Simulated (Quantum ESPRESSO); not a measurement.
# BN under biaxial strain, [111] free, part 2 of 3

How do the gap, the valleys and the masses of BN change in a film strained to its substrate, grown along [111]? The cell was relaxed beforehand at this level; its volume lies 1.5 % under that of the starting entry.

Quantum ESPRESSO 7.5; DFT PBEsol, scalar-relativistic, plane waves, GBRV ultrasoft pseudopotentials.

So far, gap (eV): step 4 (band edges, strain +0 %) 4.29; step 6 (strain -0.005) 4.29; step 8 (strain 0.005) 4.26.

### 9. Cell, strain -1 %

Input file relax.in:

```
&CONTROL
  calculation   = 'relax'
  prefix        = 'x'
  outdir        = './tmp'
  pseudo_dir    = './pseudo'
  tprnfor       = .true.
  tstress       = .true.
  forc_conv_thr = 1.5d-04
  etot_conv_thr = 1.0d-06
  nstep         = 40
/
&SYSTEM
  ibrav       = 0
  nat         = 2
  ntyp        = 2
  ecutwfc     = 45.0
  ecutrho     = 270.0
  occupations = 'smearing'
  smearing    = 'gaussian'
  degauss     = 0.001
/
&ELECTRONS
  conv_thr         = 1.0d-10
  mixing_beta      = 0.7
  electron_maxstep = 100
/
&IONS
/
ATOMIC_SPECIES
 B      10.8100  B.upf
 N      14.0070  N.upf
CELL_PARAMETERS angstrom
     0.014041778    1.799685582    1.799685582
     1.799685582    0.014041778    1.799685582
     1.799685582    1.799685582    0.014041778
ATOMIC_POSITIONS crystal
 B      0.000000000   0.000000000   0.000000000
 N      0.250000000   0.250000000   0.250000000
K_POINTS automatic
 8 8 8 0 0 0
```

On the command line:

```
> OMP_NUM_THREADS=1 mpirun -n 3 pw.x -nk 3 -in relax.in > relax.out
```

The log of the run:

```text
[banner, memory and clock lines left out]
Program PWSCF v.7.5

     Message from routine setup:
     using ibrav=0 with symmetry is DISCOURAGED, use correct ibrav instead

     G-vector sticks info

     bravais-lattice index     =            0
     lattice parameter (alat)  =       4.8097  a.u.
     unit-cell volume          =      77.7506 (a.u.)^3
     number of atoms/cell      =            2
     number of atomic types    =            2
[...]
bfgs converged in   3 scf cycles and   2 bfgs steps
     (criteria: energy <  1.0E-06 Ry, force <  1.5E-04 Ry/Bohr)

     End of BFGS Geometry Optimization

     Final energy             =     -26.6474972180 Ry

     File ./tmp/x.bfgs deleted, as requested
Begin final coordinates

ATOMIC_POSITIONS (crystal)
B                0.0001258665        0.0001258665        0.0001258665
N                0.2498741335        0.2498741335        0.2498741335
End final coordinates

     XML data file, charge density, pseudopotentials, collected wavefunctions
[key lines of the parts left out:]
!    total energy              =     -26.64749722 Ry
the Fermi energy is    15.2936 ev
convergence has been achieved in   4 iterations
```

Run time: 5.9 s. Hardware: 3 MPI ranks of Intel Xeon at 2.80GHz (Skylake/Cascade Lake), shared host; peak memory 0.2 GiB.

Hardly anything moved in the relaxation; the energy changed by under 0.2 meV an atom.

With a free strain of +0.17 %, built into this cell, the stress on the free axis is gone.

### 10. Band edges, strain -1 %

Input file bands.in:

```
&CONTROL
  verbosity = 'high'
  calculation   = 'bands'
  prefix        = 'x'
  outdir        = './tmp'
  pseudo_dir    = './pseudo'
/
&SYSTEM
  nbnd = 12
  ibrav       = 0
  nat         = 2
  ntyp        = 2
  ecutwfc     = 45.0
  ecutrho     = 270.0
  occupations = 'smearing'
  smearing    = 'gaussian'
  degauss     = 0.001
/
&ELECTRONS
  diago_full_acc = .true.
  diago_thr_init = 1.0d-9
  conv_thr         = 1.0d-10
  mixing_beta      = 0.7
  electron_maxstep = 100
/
ATOMIC_SPECIES
 B      10.8100  B.upf
 N      14.0070  N.upf
CELL_PARAMETERS angstrom
     0.014041778    1.799685582    1.799685582
     1.799685582    0.014041778    1.799685582
     1.799685582    1.799685582    0.014041778
ATOMIC_POSITIONS crystal
 B      0.000125867   0.000125867   0.000125867
 N      0.249874134   0.249874134   0.249874134
K_POINTS crystal
 212
   0.000000000  0.500000000  0.500000000 1
   0.000089393  0.511457154  0.511457154 1
   0.011457154  0.500089393  0.511457154 1
   0.011457154  0.511457154  0.500089393 1
   0.008164642  0.508164642  0.516202863 1
  -0.008038221  0.508038221  0.500000000 1
   0.008164642  0.516202863  0.508164642 1
  -0.008038221  0.500000000  0.508038221 1
      [... 204 more points cut here ...]
```

On the command line:

```
> OMP_NUM_THREADS=1 mpirun -n 3 pw.x -nk 3 -in bands.in > bands.out
```

The log of the run:

```text
[banner, memory and clock lines left out]
Program PWSCF v.7.5

     Atomic positions and unit cell read from directory:
     ./tmp/x.save/

     Message from routine setup:
     using ibrav=0 with symmetry is DISCOURAGED, use correct ibrav instead

     G-vector sticks info

     bravais-lattice index     =            0
     lattice parameter (alat)  =       4.8097  a.u.
     unit-cell volume          =      77.7506 (a.u.)^3
     number of atoms/cell      =            2
     number of atomic types    =            2
     number of electrons       =         8.00
[...]
32.6026  39.2284  45.4365  45.4457

          k = 0.7099 0.0134-0.0028 (   390 PWs)   bands (ev):

    -3.1990   2.4022   6.3793   6.5354  15.8578  20.7792  29.7813  29.8141
    32.6025  39.2129  45.3746  45.4255

          k = 0.7099-0.0028 0.0134 (   390 PWs)   bands (ev):

    -3.1990   2.4022   6.3793   6.5354  15.8578  20.7792  29.7813  29.8141
    32.6025  39.2129  45.3746  45.4255

     [... levels at further points cut ...]
          k = 0.0206-0.0168-0.0241 (   404 PWs)   bands (ev):

    -8.9812  11.4159  11.4735  11.5314  20.2118  20.5472  20.5622  22.3395
    36.4610  38.5929  38.8175  39.9673

     XML data file, pseudopotentials, collected wavefunctions
```

Wall time 7.7 s (3 MPI ranks); peak memory 0.2 GiB.

Principal masses from central differences at 0.008 and 0.03 1/Å; none where several bands meet, where no mass tensor could be fitted or where the gap at the point is too small for a parabola; 0.04 and 0.08 1/Å away from Γ, extrapolated to zero step, since the plane-wave count jumps with k; further search points (duplicates, points on the flank of a listed extremum, points without a mass tensor) are left out. Band extrema:

```csv
band,point,k1,k2,k3,valleys in the zone,degeneracy,E - E_VBM (eV),direct gap there (eV),m1 (m_e),m2 (m_e),m3 (m_e),DOS mass of one valley (m_e),conductivity mass (m_e),non-parabolicity (1/eV)
conduction,"(0,0.5,0.5)",0,0.5,0.5,3,1,4.28,9.292,0.282,0.305,0.88,0.423,0.377,-
valence,Γ,0,0,0,1,2,0,8.622,-,-,-,-,-,-
```

The gap is 4.280 eV, -11 meV against the first member of the series.

### 11. Cell, strain +1 %

Edit relax.in of step 9 so:

```diff
@@ -32,5 +32,5 @@
 CELL_PARAMETERS angstrom
-     0.014041778    1.799685582    1.799685582
-     1.799685582    0.014041778    1.799685582
-     1.799685582    1.799685582    0.014041778
+    -0.013955013    1.807762403    1.807762403
+     1.807762403   -0.013955013    1.807762403
+     1.807762403    1.807762403   -0.013955013
 ATOMIC_POSITIONS crystal
```

On the command line:

```
> OMP_NUM_THREADS=1 mpirun -n 3 pw.x -nk 3 -in relax.in > relax.out
```

The log of the run:

```text
[banner, memory and clock lines left out]
Program PWSCF v.7.5

     Message from routine setup:
     using ibrav=0 with symmetry is DISCOURAGED, use correct ibrav instead

     G-vector sticks info

     bravais-lattice index     =            0
     lattice parameter (alat)  =       4.8313  a.u.
     unit-cell volume          =      80.6586 (a.u.)^3
     number of atoms/cell      =            2
     number of atomic types    =            2
[...]
bfgs converged in   3 scf cycles and   2 bfgs steps
     (criteria: energy <  1.0E-06 Ry, force <  1.5E-04 Ry/Bohr)

     End of BFGS Geometry Optimization

     Final energy             =     -26.6475536142 Ry

     File ./tmp/x.bfgs deleted, as requested
Begin final coordinates

ATOMIC_POSITIONS (crystal)
B               -0.0000894751       -0.0000894751       -0.0000894751
N                0.2500894751        0.2500894751        0.2500894751
End final coordinates

     XML data file, charge density, pseudopotentials, collected wavefunctions
[key lines of the parts left out:]
!    total energy              =     -26.64755361 Ry
the Fermi energy is    14.5016 ev
convergence has been achieved in   3 iterations
```

Elapsed: 5.8 s, on 3 MPI ranks; peak memory 0.2 GiB; 17 s of CPU time.

With a free strain of -0.16 %, built into this cell, the stress on the free axis is gone.

### 12. Band edges, strain +1 %

Input file bands.in:

```
&CONTROL
  verbosity = 'high'
  calculation   = 'bands'
  prefix        = 'x'
  outdir        = './tmp'
  pseudo_dir    = './pseudo'
/
&SYSTEM
  nbnd = 12
  ibrav       = 0
  nat         = 2
  ntyp        = 2
  ecutwfc     = 45.0
  ecutrho     = 270.0
  occupations = 'smearing'
  smearing    = 'gaussian'
  degauss     = 0.001
/
&ELECTRONS
  diago_full_acc = .true.
  diago_thr_init = 1.0d-9
  conv_thr         = 1.0d-10
  mixing_beta      = 0.7
  electron_maxstep = 100
/
ATOMIC_SPECIES
 B      10.8100  B.upf
 N      14.0070  N.upf
CELL_PARAMETERS angstrom
    -0.013955013    1.807762403    1.807762403
     1.807762403   -0.013955013    1.807762403
     1.807762403    1.807762403   -0.013955013
ATOMIC_POSITIONS crystal
 B     -0.000089475  -0.000089475  -0.000089475
 N      0.250089475   0.250089475   0.250089475
K_POINTS crystal
 212
   0.000000000  0.500000000  0.500000000 1
  -0.000088840  0.511508573  0.511508573 1
   0.011508573  0.499911160  0.511508573 1
   0.011508573  0.511508573  0.499911160 1
   0.008074970  0.508074970  0.516275580 1
  -0.008200610  0.508200610  0.500000000 1
   0.008074970  0.516275580  0.508074970 1
  -0.008200610  0.500000000  0.508200610 1
      [... 204 more points cut here ...]
```

On the command line:

```
> OMP_NUM_THREADS=1 mpirun -n 3 pw.x -nk 3 -in bands.in > bands.out
```

The log of the run:

```text
[banner, memory and clock lines left out]
Program PWSCF v.7.5

     Atomic positions and unit cell read from directory:
     ./tmp/x.save/

     Message from routine setup:
     using ibrav=0 with symmetry is DISCOURAGED, use correct ibrav instead

     G-vector sticks info

     bravais-lattice index     =            0
     lattice parameter (alat)  =       4.8313  a.u.
     unit-cell volume          =      80.6586 (a.u.)^3
     number of atoms/cell      =            2
     number of atomic types    =            2
     number of electrons       =         8.00
[...]
31.3776  37.8416  44.1789  44.1924

          k = 0.7044 0.0190 0.0027 (   415 PWs)   bands (ev):

    -3.5964   2.0517   5.9727   6.1219  15.2271  19.9840  28.6301  28.6546
    31.3779  37.8269  44.1193  44.1711

          k = 0.7044 0.0027 0.0190 (   415 PWs)   bands (ev):

    -3.5964   2.0517   5.9727   6.1219  15.2271  19.9840  28.6301  28.6546
    31.3779  37.8269  44.1193  44.1711

     [... levels at further points cut ...]
          k = 0.0248-0.0128 0.0037 (   411 PWs)   bands (ev):

    -9.1608  10.8565  10.8931  10.9584  19.5577  19.5919  19.8246  21.1388
    35.2037  37.6581  38.1983  38.8800

     XML data file, pseudopotentials, collected wavefunctions
```

Run time: 8.8 s. Hardware: 3 MPI ranks; peak memory 0.2 GiB.

Principal masses from central differences at 0.008 and 0.03 1/Å; none where several bands meet, where no mass tensor could be fitted or where the gap at the point is too small for a parabola; 0.04 and 0.08 1/Å away from Γ, extrapolated to zero step, since the plane-wave count jumps with k; further search points (duplicates, points on the flank of a listed extremum, points without a mass tensor) are left out. Band extrema:

```csv
band,point,k1,k2,k3,valleys in the zone,degeneracy,E - E_VBM (eV),direct gap there (eV),m1 (m_e),m2 (m_e),m3 (m_e),DOS mass of one valley (m_e),conductivity mass (m_e),non-parabolicity (1/eV)
conduction,"(0,0.5,0.5)",0,0.5,0.5,3,1,4.23,9.075,0.285,0.307,0.895,0.427,0.38,-
valence,Γ,0,0,0,1,1,0,8.577,0.251,1.27,1.27,0.74,0.539,-
```

The gap is 4.230 eV, -62 meV against the first member of the series.

### 13. Cell, strain -1.5 %

Edit relax.in of step 11 so:

```diff
@@ -32,5 +32,5 @@
 CELL_PARAMETERS angstrom
-    -0.013955013    1.807762403    1.807762403
-     1.807762403   -0.013955013    1.807762403
-     1.807762403    1.807762403   -0.013955013
+     0.021055437    1.797680837    1.797680837
+     1.797680837    0.021055437    1.797680837
+     1.797680837    1.797680837    0.021055437
 ATOMIC_POSITIONS crystal
```

On the command line:

```
> OMP_NUM_THREADS=1 mpirun -n 3 pw.x -nk 3 -in relax.in > relax.out
```

The log of the run:

```text
[banner, memory and clock lines left out]
Program PWSCF v.7.5

     Message from routine setup:
     using ibrav=0 with symmetry is DISCOURAGED, use correct ibrav instead

     G-vector sticks info

     bravais-lattice index     =            0
     lattice parameter (alat)  =       4.8044  a.u.
     unit-cell volume          =      77.0312 (a.u.)^3
     number of atoms/cell      =            2
     number of atomic types    =            2
[...]
bfgs converged in   3 scf cycles and   2 bfgs steps
     (criteria: energy <  1.0E-06 Ry, force <  1.5E-04 Ry/Bohr)

     End of BFGS Geometry Optimization

     Final energy             =     -26.6467420815 Ry

     File ./tmp/x.bfgs deleted, as requested
Begin final coordinates

ATOMIC_POSITIONS (crystal)
B                0.0002029323        0.0002029323        0.0002029323
N                0.2497970677        0.2497970677        0.2497970677
End final coordinates

     XML data file, charge density, pseudopotentials, collected wavefunctions
[key lines of the parts left out:]
!    total energy              =     -26.64674208 Ry
the Fermi energy is    15.4948 ev
convergence has been achieved in   4 iterations
```

Run time: 7.2 s. Hardware: 3 MPI ranks; peak memory 0.2 GiB; 19 s of CPU time.

With a free strain of +0.25 %, built into this cell, the stress on the free axis is gone.

### 14. Band edges, strain -1.5 %

Input file bands.in:

```
&CONTROL
  verbosity = 'high'
  calculation   = 'bands'
  prefix        = 'x'
  outdir        = './tmp'
  pseudo_dir    = './pseudo'
/
&SYSTEM
  nbnd = 12
  ibrav       = 0
  nat         = 2
  ntyp        = 2
  ecutwfc     = 45.0
  ecutrho     = 270.0
  occupations = 'smearing'
  smearing    = 'gaussian'
  degauss     = 0.001
/
&ELECTRONS
  diago_full_acc = .true.
  diago_thr_init = 1.0d-9
  conv_thr         = 1.0d-10
  mixing_beta      = 0.7
  electron_maxstep = 100
/
ATOMIC_SPECIES
 B      10.8100  B.upf
 N      14.0070  N.upf
CELL_PARAMETERS angstrom
     0.021055437    1.797680837    1.797680837
     1.797680837    0.021055437    1.797680837
     1.797680837    1.797680837    0.021055437
ATOMIC_POSITIONS crystal
 B      0.000202932   0.000202932   0.000202932
 N      0.249797068   0.249797068   0.249797068
K_POINTS crystal
 212
   0.000000000  0.500000000  0.500000000 1
   0.000134043  0.511444392  0.511444392 1
   0.011444392  0.500134043  0.511444392 1
   0.011444392  0.511444392  0.500134043 1
   0.008187190  0.508187190  0.516184814 1
  -0.007997624  0.507997624  0.500000000 1
   0.008187190  0.516184814  0.508187190 1
  -0.007997624  0.500000000  0.507997624 1
      [... 204 more points cut here ...]
```

On the command line:

```
> OMP_NUM_THREADS=1 mpirun -n 3 pw.x -nk 3 -in bands.in > bands.out
```

The log of the run:

```text
[banner, memory and clock lines left out]
Program PWSCF v.7.5

     Atomic positions and unit cell read from directory:
     ./tmp/x.save/

     Message from routine setup:
     using ibrav=0 with symmetry is DISCOURAGED, use correct ibrav instead

     G-vector sticks info

     bravais-lattice index     =            0
     lattice parameter (alat)  =       4.8044  a.u.
     unit-cell volume          =      77.0312 (a.u.)^3
     number of atoms/cell      =            2
     number of atomic types    =            2
     number of electrons       =         8.00
[...]
32.9371  39.5854  45.7487  45.7720

          k = 0.7113 0.0120-0.0042 (   389 PWs)   bands (ev):

    -3.0969   2.4924   6.4464   6.6828  16.0153  20.9908  30.0568  30.1104
    32.9368  39.5695  45.6871  45.7519

          k = 0.7113-0.0042 0.0120 (   389 PWs)   bands (ev):

    -3.0969   2.4924   6.4464   6.6828  16.0153  20.9908  30.0568  30.1104
    32.9368  39.5695  45.6871  45.7519

     [... levels at further points cut ...]
          k = 0.0207-0.0167-0.0241 (   395 PWs)   bands (ev):

    -8.9372  11.5522  11.6280  11.6992  20.2693  20.7962  20.8117  22.6848
    36.7844  38.8395  39.0948  40.2666

     XML data file, pseudopotentials, collected wavefunctions
```

The job ended after 8.3 s (3 MPI ranks; peak memory 0.2 GiB; 23 s of CPU time).

Principal masses from central differences at 0.008 and 0.03 1/Å; none where several bands meet, where no mass tensor could be fitted or where the gap at the point is too small for a parabola; 0.04 and 0.08 1/Å away from Γ, extrapolated to zero step, since the plane-wave count jumps with k; further search points (duplicates, points on the flank of a listed extremum, points without a mass tensor) are left out. Band extrema:

```
      band        point  k1   k2   k3  valleys in the zone  degeneracy  E - E_VBM (eV)  direct gap there (eV)  m1 (m_e)  m2 (m_e)  m3 (m_e)  DOS mass of one valley (m_e)  conductivity mass (m_e)  non-parabolicity (1/eV)
conduction  (0,0.5,0.5)   0  0.5  0.5                    3           1           4.269                  9.302     0.277      0.31     0.876                         0.422                    0.376                        -
   valence            Γ   0    0    0                    1           2               0                  8.511         -         -         -                             -                        -                        -
```

The gap is 4.269 eV, -22 meV against the first member of the series.

### 15. Cell, strain +1.5 %

Edit relax.in of step 13 so:

```diff
@@ -32,5 +32,5 @@
 CELL_PARAMETERS angstrom
-     0.021055437    1.797680837    1.797680837
-     1.797680837    0.021055437    1.797680837
-     1.797680837    1.797680837    0.021055437
+    -0.020932519    1.809803300    1.809803300
+     1.809803300   -0.020932519    1.809803300
+     1.809803300    1.809803300   -0.020932519
 ATOMIC_POSITIONS crystal
```

On the command line:

```
> OMP_NUM_THREADS=1 mpirun -n 3 pw.x -nk 3 -in relax.in > relax.out
```

The log of the run:

```text
[banner, memory and clock lines left out]
Program PWSCF v.7.5

     Message from routine setup:
     using ibrav=0 with symmetry is DISCOURAGED, use correct ibrav instead

     G-vector sticks info

     bravais-lattice index     =            0
     lattice parameter (alat)  =       4.8368  a.u.
     unit-cell volume          =      81.3936 (a.u.)^3
     number of atoms/cell      =            2
     number of atomic types    =            2
[...]
bfgs converged in   3 scf cycles and   2 bfgs steps
     (criteria: energy <  1.0E-06 Ry, force <  1.5E-04 Ry/Bohr)

     End of BFGS Geometry Optimization

     Final energy             =     -26.6468793226 Ry

     File ./tmp/x.bfgs deleted, as requested
Begin final coordinates

ATOMIC_POSITIONS (crystal)
B               -0.0001217297       -0.0001217297       -0.0001217297
N                0.2501217297        0.2501217297        0.2501217297
End final coordinates

     XML data file, charge density, pseudopotentials, collected wavefunctions
[key lines of the parts left out:]
!    total energy              =     -26.64687932 Ry
the Fermi energy is    14.3070 ev
convergence has been achieved in   3 iterations
```

The job ended after 6.1 s (3 MPI ranks; peak memory 0.2 GiB).

With a free strain of -0.24 %, built into this cell, the stress on the free axis is gone.

(Continued in part 3 of 3.)

[Launcher and loader lines and one remark on files are left out of these logs.]

[Logs are printed without paths, hosts, clocks, repeated set-up lines and the standing remarks that a program may print on its own settings, such as how far it seeks lower states.]

[Hosts, paths, dates, database ids (printed as entryN), source tags and the programs' standing remarks are cut or masked in the printed files.]
